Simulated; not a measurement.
# Predicting a coupling of MnSe in F-43m, not its usual structure from a short series in U

How does one exchange coupling of MnSe in F-43m, not its usual structure follow the Hubbard U? One row of the series is withheld as a test of the fit.

Main program and level: unnamed code; PBEsol with U = 4 eV on Mn d; plane-wave spin-polarised DFT, collinear, PAW, exchange couplings from one run's states; PAW set soft_1.

The database entry behind the starting cell is an old determination (1938), so it need not match the best structure at ambient conditions.

### 1. Starting point

Symmetry: F-43m, No. 216, cubic system. Conventional cell: a = 5.820 Å, b = 5.820 Å, c = 5.820 Å, α = 90.00°, β = 90.00°, γ = 90.00°. Nearest to Mn lie 4 Se at 2.52 Å. Nearest to Se lie 4 Mn at 2.52 Å. Farther neighbours and most contacts between anions are not listed.

### 2. The reference run

input.yaml reads:

```yaml
crystal:
  lattice:
    - [0.0, 2.91, 2.91]
    - [5.82, 0.0, 5.82]
    - [5.82, 2.91, 2.91]
  atoms:
    - { symbol: Mn, position: [0.0, 0.0, 0.0], spin: 4.3 }
    - { symbol: Mn, position: [0.0, 0.5, 0.0], spin: -4.3 }
    - { symbol: Se, position: [0.25, 0.0, 0.25] }
    - { symbol: Se, position: [0.25, 0.5, 0.25] }
magnetization:
  spin_polarized: true
kpoints:
  mp_grid: { grid: [8, 4, 8] }
  band_path:
    path:
      - [0.0, 0.0, 0.0]
      - [0.5, 0.5, 0.5]
      - [0.5, 0.0, 0.5]
      - [0.0, 0.0, 0.0]
      - [0.0, 0.5, 0.5]
      - [0.5, 1.0, 1.0]
      - [0.5, 0.5, 1.0]
    npoints: 11
hamiltonian:
  xc: pbesol
  hubbard:
    sites: [{ species: Mn, l: d, u_eff: 4.0, starting_ns: occupation_matrices }]
    projectors: ortho-atomic
  pseudopotentials: { kind: paw, paw: { folder: soft_1 }, xc_functional: pbe }
scf:
  occupations: { method: fermi_dirac, width: 0.05 }
  lower_state_search: "off"
output:
  write_bands: true
  eigenstates:
    nscf_kmesh: { grid: [8, 4, 8] }
    top_band: c62
    exchange_couplings: { magnetic: [{ species: Mn }] }
checkpoint:
  read: ground.run
```

Command:

```console
$ dft run input.yaml --threads 4 --pin off --max-ram 8192MiB --backend cpu --events-out ev --progress --plain --runs-dir out
```

Numbers of over 12 decimals in the logs are rounded to 6 here.

The log of the run:

```text
[...]
k-point 0 ↑: bands = [... 27 lower, 4.9199, 6.3717, 6.6697, 6.6697, 8.8926, 9.8647, 9.9927, 10.4438, ... 8 higher]
  k-point 1 ↑: bands = [... 27 lower, 5.0274, 5.9109, 6.4304, 6.6321, 9.4889, 10.0625, 10.2002, 10.4391, ... 8 higher]
  k-point 2 ↑: bands = [... 27 lower, 5.2846, 5.2962, 6.2804, 6.5568, 10.0688, 10.2153, 10.4369, 10.6322, ... 8 higher]
  k-point 38 ↓: bands = [... 27 lower, 4.3060, 4.6748, 4.6748, 4.9198, 9.7780, 9.7780, 10.2217, 10.5031, ... 8 higher]
Occupation matrices written to <dir>
[key lines of the parts left out:]
SCF converged after 12 iterations
Magnetization: 0.0000 μB (31.0000 up, 31.0000 down)
Free energy (F): -18585.301152 eV
Fermi energy:    7.841901 eV
```

Elapsed: 3.5 min, on 4 threads of Arm Neoverse V1, shared host; peak memory 2.1 GiB.

The state is antiferromagnetic, the couplings are taken by the formula for constrained moments, and E = −Σ J_ij e_i·e_j over ordered pairs of unit vectors. The series follows the Mn–Mn pairs at 4.12 Å that are the strongest in this run (other pairs at that distance have -4.21 to -4.21 meV and are not followed). The other runs read the same saved state with another U_eff and converge it again.

### 3. The series

| U (eV) | J (meV) | mean-field temperature (K) | largest moment (μB) | cheapest rotation on the mesh | gap |
| --- | --- | --- | --- | --- | --- |
| 0 | -14.52 | 463 | 4.02 | negative | open |
| 2 | -8.024 | 253 | 4.22 | negative | open |
| 3 | ? | ? | ? | ? | ? |
| 4 | -4.369 | 137 | 4.34 | negative | open |
| 5 | -3.143 | 97.9 | 4.38 | negative | open |
| 6 | -2.197 | 68.7 | 4.42 | negative | open |

The cheapest rotation is the lowest energy of a small turn of the moments; a negative one marks a state that is not the lowest by its couplings. Wanted: J at U = 3 eV.

### 4. The fit

As a first guess: antiferromagnetic exchange by virtual hops, direct or through an anion, goes as t²/(U + Δ) in its simplest form, with a hopping t and an offset Δ that U does not change. Then 1/|J| is a straight line in U: 1/|J| = a + b U.

| x = U | y = 1/\|J\| | x − x̄ | y − ȳ | fit |
| --- | --- | --- | --- | --- |
| 0 | 0.06887 | -3.4 | -0.170 | 0.03086 |
| 2 | 0.1246 | -1.4 | -0.115 | 0.1534 |
| 4 | 0.2289 | 0.600 | -0.0103 | 0.2759 |
| 5 | 0.3182 | 1.6 | 0.0790 | 0.3372 |
| 6 | 0.4552 | 2.6 | 0.216 | 0.3984 |

With x̄ = 3.4 and ȳ = 0.2391, least squares gives b = Σ(x − x̄)(y − ȳ)/Σ(x − x̄)² = 0.06126 and a = ȳ − b x̄ = 0.03086. At x = 3 the line gives y = 0.2146, so J = -4.66 meV.

### 5. Results

```
J predicted by the fit                     : -4.66 meV
J of the withheld run                      : -5.96 meV
mean-field temperature of the withheld run : 187 K
largest moment of the withheld run         : 4.28 μB
its cheapest rotation and gap              : negative, open
```

In words: The fit predicts -4.66 meV, and the withheld run gave -5.96 meV: a miss of 22 %. The line holds the rows used within 124 % of J, so this law does not describe the series. No offset Δ is read from this fit. A straight line in J itself holds these rows as well or better (within 48 %), so the series does not single out the hopping form. In 6 of the 6 runs the program gave no Tyablikov temperature (state not lowest). In every row the state is not the lowest by its own couplings, so another order may lie lower. Where the cheapest rotation is negative the state is not the lowest by its own couplings, or nearly so, and the mean-field temperature can be that of another order; the fit is made on J alone.

To bear in mind: Leaving out the upper third of the empty bands moves the rigid couplings by up to 6.0 % in these runs, a measure of how firm the rows are. Temperatures are mean-field values for classical spins, which lie above the model's own transition. Against total energies, these couplings put the other orders at 15 meV («antiferro q=(0,0,1/2) +−», self-consistent 18) and 66 meV («ferro +», self-consistent 77) a magnetic atom above «antiferro q=(0,1/2,1/2) +−» (free energies at a smearing of 0.05 eV; pairs out to 10.9 Å, the last 1 Å of which moves the sums by up to 0.010 meV; q in fractions of the reciprocal vectors of the smallest cell). The cell is a database entry; whether it is the phase that this substance takes at low temperature was not checked, so the results belong to this structure alone. The program's own search for lower states was off in the run that this rests on.

[Logs and program files are shortened in this print: banners, set-up blocks, solver, clock and traceback lines can be left out without a mark of their own.]

[Logs are printed without paths, hosts, clocks, repeated set-up lines and the standing remarks that a program may print on its own settings, such as how far it seeks lower states.]

[Hosts, paths, dates, database ids (printed as entryN), source tags and the programs' standing remarks are cut or masked in the printed files.]

[Where a cell is said to come from a database of computed structures, the database is the Materials Project.]
